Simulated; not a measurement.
# Void in InAgP2S6 (60 atoms): cost and accuracy of settings, part 2 of 2

Aim: see how far forces, energy and pressure of void in InAgP2S6 (60 atoms) move when the settings change, and what each change costs.

Kohn-Sham DFT, PBE, PAW (set soft_2), plane waves.

The cell: 6 In, 6 Ag, 12 P and 36 S. The main run has no spin polarisation. Sampling is at Γ alone, for a cell whose shortest periodic width is 11 Å.

So far. Step 3 (Spin polarised): Forces differ from the reference by 48 meV/Å r.m.s., 7.7 % of their size; the energy by -3.5 meV/atom and the pressure by +0.028 GPa. It took 3.3 min and 40 cycles; the reference's time can't be set against it, since the two runs asked for unlike analyses. With spin the free energy lies 3.5 meV/atom lower, so the unpolarised reference isn't the lowest state found. Step 4 (Functional HSE06): The SCF had stalled; other mixing or a wider smearing would be the next things to try.

**7. Structure statistics**

Bonds and neighbours are counted at the geometry of the runs.

Density 2.77 g/cm³, 28.59 Å³ an atom.

g(r), total and by pair (bins of 0.2 Å):

| r (Å) | total | S-S | S-P | S-Ag | S-In | P-P | P-Ag |
| --- | --- | --- | --- | --- | --- | --- | --- |
| 1.90 | 0.29 | 0.00 | 1.22 | 0.00 | 0.00 | 0.00 | 0.00 |
| 2.10 | 2.63 | 0.00 | 10.95 | 0.00 | 0.00 | 0.00 | 0.00 |
| 2.30 | 0.31 | 0.00 | 0.00 | 0.00 | 0.00 | 7.65 | 0.00 |
| 2.50 | 0.06 | 0.00 | 0.00 | 0.00 | 0.48 | 0.00 | 0.00 |
| 2.70 | 2.52 | 0.00 | 0.00 | 7.89 | 13.05 | 0.00 | 0.00 |
| 2.90 | 0.43 | 0.00 | 0.00 | 3.56 | 0.00 | 0.00 | 0.00 |
| 3.10 | 0.00 | 0.00 | 0.00 | 0.00 | 0.00 | 0.00 | 0.00 |
| 3.30 | 1.10 | 2.23 | 1.25 | 0.00 | 0.00 | 0.00 | 0.00 |
| 3.50 | 1.96 | 3.08 | 2.02 | 0.00 | 0.00 | 0.00 | 0.00 |
| 3.70 | 3.16 | 4.52 | 0.00 | 0.00 | 0.00 | 0.00 | 17.68 |
| 3.90 | 0.94 | 2.55 | 0.00 | 0.00 | 0.00 | 0.00 | 0.65 |
| 4.10 | 0.41 | 1.15 | 0.00 | 0.00 | 0.00 | 0.00 | 0.00 |
| 4.30 | 1.77 | 0.00 | 5.17 | 4.39 | 0.00 | 0.00 | 0.00 |
| 4.50 | 0.57 | 0.00 | 0.00 | 0.00 | 4.71 | 0.00 | 0.00 |
| 4.70 | 0.00 | 0.00 | 0.00 | 0.00 | 0.00 | 0.00 | 0.00 |
| 4.90 | 0.00 | 0.00 | 0.00 | 0.00 | 0.00 | 0.00 | 0.00 |
| 5.10 | 1.62 | 2.02 | 1.48 | 2.73 | 1.77 | 0.00 | 0.00 |
| 5.30 | 0.94 | 0.80 | 1.15 | 0.57 | 1.74 | 0.00 | 2.31 |
| 5.50 | 1.33 | 0.38 | 2.95 | 0.31 | 1.83 | 4.62 | 0.96 |
| 5.70 | 0.82 | 0.03 | 0.55 | 4.88 | 0.79 | 0.00 | 0.00 |
| 5.90 | 0.27 | 0.03 | 0.00 | 0.09 | 2.03 | 0.00 | 0.00 |
| 6.10 | 1.69 | 2.92 | 1.20 | 0.00 | 0.00 | 4.25 | 0.00 |
| 6.30 | 1.62 | 1.69 | 1.77 | 1.09 | 2.28 | 2.69 | 0.00 |
| 6.50 | 1.85 | 2.37 | 1.55 | 0.92 | 0.08 | 4.84 | 0.00 |
| 6.70 | 0.17 | 0.00 | 0.65 | 0.00 | 0.00 | 0.43 | 0.00 |
| 6.90 | 0.24 | 0.66 | 0.00 | 0.00 | 0.00 | 0.00 | 0.00 |
| 7.10 | 0.73 | 0.37 | 0.75 | 0.86 | 1.36 | 0.00 | 0.73 |
| 7.30 | 2.09 | 2.21 | 1.23 | 2.31 | 1.34 | 1.75 | 4.16 |

Bonds by pair of elements; cutoffs follow the first minimum of g(r), held within bounds set by covalent radii, and pairs that aren't listed don't count as bonded:

| pair A-B | cutoff (Å) | bonds | mean length (Å) | spread (Å) | shortest (Å) | B about A | A about B |
| --- | --- | --- | --- | --- | --- | --- | --- |
| S-P | 2.48 | 32 | 2.04 | 0.029 | 1.98 | 0.889 | 2.67 |
| S-Ag | 3.23 | 28 | 2.78 | 0.038 | 2.69 | 0.778 | 4.67 |
| S-In | 3.08 | 30 | 2.65 | 0.025 | 2.60 | 0.833 | 5 |
| P-P | 2.42 | 4 | 2.21 | 0.013 | 2.2 | 0.667 | 0.667 |

How many atoms have how many bonded neighbours:

| element | mean | 1 | 2 | 3 | 4 | 5 | 6 |
| --- | --- | --- | --- | --- | --- | --- | --- |
| Ag | 4.67 | 0 | 0 | 0 | 4 | 0 | 2 |
| In | 5 | 0 | 0 | 0 | 0 | 6 | 0 |
| P | 3.33 | 0 | 2 | 4 | 6 | 0 | 0 |
| S | 2.5 | 2 | 14 | 20 | 0 | 0 | 0 |

Rings of the network by King's shortest-path rule, up to 12 atoms, one path for each pair of neighbours; H, halogens, alkali and alkaline-earth atoms are left out, and the last column divides by all other atoms, bonded or not:

| ring size (atoms) | rings | per network atom |
| --- | --- | --- |
| 4 | 10 | 0.167 |
| 5 | 14 | 0.233 |
| 6 | 24 | 0.4 |
| 7 | 4 | 0.067 |
| 8 | 24 | 0.4 |
| 9 | 2 | 0.033 |
| 10 | 11 | 0.183 |
| 12 | 1 | 0.017 |

With the cutoffs above, 67 % of Ag atoms have 4, all In atoms have 5, 50 % of P atoms have 4 and 56 % of S atoms have 3 bonded neighbours. Rings of 6 and 8 atoms are the most common (27 % each of those counted); sizes run from 4 to 12, where the search stops.

The surroundings of the centre named in the set-up, nearest first, numbered as they follow in the input and with coordinates relative to it.

| atom | x | y | z | distance (Å) | bonds | intrinsic-atomic-orbital charge (e) | Fx | Fy | Fz (eV/Å) |
| --- | --- | --- | --- | --- | --- | --- | --- | --- | --- |
| P23 | -3.22 | 1.75 | 2.07 | 4.21 | 2 | 0.09 | 1.01 | 0.10 | -0.15 |
| P6 | -3.20 | -1.77 | -2.20 | 4.27 | 2 | -0.02 | -0.09 | -0.39 | 0.23 |
| Ag50 | 3.00 | 1.76 | -3.29 | 4.79 | 4 | 0.56 | 0.06 | 0.00 | -0.47 |
| Ag3 | -0.09 | -3.59 | -3.31 | 4.88 | 4 | 0.55 | -0.06 | 0.06 | -0.47 |
| Ag18 | -3.20 | 1.80 | -3.26 | 4.91 | 4 | 0.53 | 0.04 | -0.25 | -0.51 |
| Ag4 | -3.27 | -1.86 | 3.16 | 4.91 | 4 | 0.56 | -0.05 | 0.15 | 0.53 |
| S58 | 1.93 | 0.10 | 4.82 | 5.20 | 1 | -0.28 | 0.77 | 1.32 | -0.91 |
| S32 | -1.25 | 1.64 | 4.82 | 5.24 | 1 | -0.47 | -1.34 | 0.30 | -0.57 |
| S12 | -1.00 | -1.86 | 4.84 | 5.28 | 2 | -0.34 | 0.09 | -0.74 | -1.23 |
| S42 | 1.01 | -1.74 | -4.99 | 5.38 | 2 | -0.38 | 1.25 | -0.11 | 1.26 |
| S53 | 0.75 | 1.79 | -5.02 | 5.38 | 2 | -0.33 | 0.02 | 0.80 | 1.09 |
| S60 | 3.87 | 3.51 | 1.45 | 5.42 | 2 | -0.51 | 0.30 | 0.40 | 1.45 |
| S9 | -2.15 | -0.15 | -5.02 | 5.46 | 2 | -0.49 | -0.52 | -0.40 | 0.68 |

The column of bonds counts only the pairs S-P within 2.48 Å, S-Ag within 3.23 Å, S-In within 3.08 Å, P-P within 2.42 Å; other neighbours, such as metal atoms beside each other in a compound, aren't counted, and periodic images can show an atom twice.

**8. Summary of results**

| Quantity | Value |
| --- | --- |
| free energy per atom | -2011.2367 eV/atom |
| density | 2.771 g/cm³ |
| pressure | -0.4877 GPa |
| r.m.s. force component | 0.6257 eV/Å |
| wall time of the 3 DFT runs | 75 min |

Changes of model move the forces as follows: spin polarised (7.7 %). No finished run tests a higher cutoff or a denser k-mesh on its own, so convergence there is open, and in a cell without a clear gap sampling can be the largest error.

In the run with spin polarised: the cell holds a total moment of 3.21 μB. In the reference run: 3 levels are partly filled, by over 2 % (at Γ alone): at this level the cell shows no clear gap. Levels of broken or missing bonds inside a gap of the host would look the same. With the cutoffs above, 67 % of Ag atoms have 4, all In atoms have 5, 50 % of P atoms have 4 and 56 % of S atoms have 3 bonded neighbours.

**Limits.** The geometry was built by rule, was displaced at random and isn't relaxed at this level: its force components are 0.63 eV/Å r.m.s.

Measured cost of this study's runs, whether or not they are used above (SCF and DOS, InAgP2S6, 60 atoms, k-mesh 1×1×1, cutoff 420 eV), all on 4 threads of Arm Neoverse N1, shared host:

| level | wall time |
| --- | --- |
| PBE | 87 s |
| PBE, spin-polarised | 3.3 min |

[Hosts, paths, dates, database ids (printed as entryN), source tags and the programs' standing remarks are cut or masked in the printed files.]
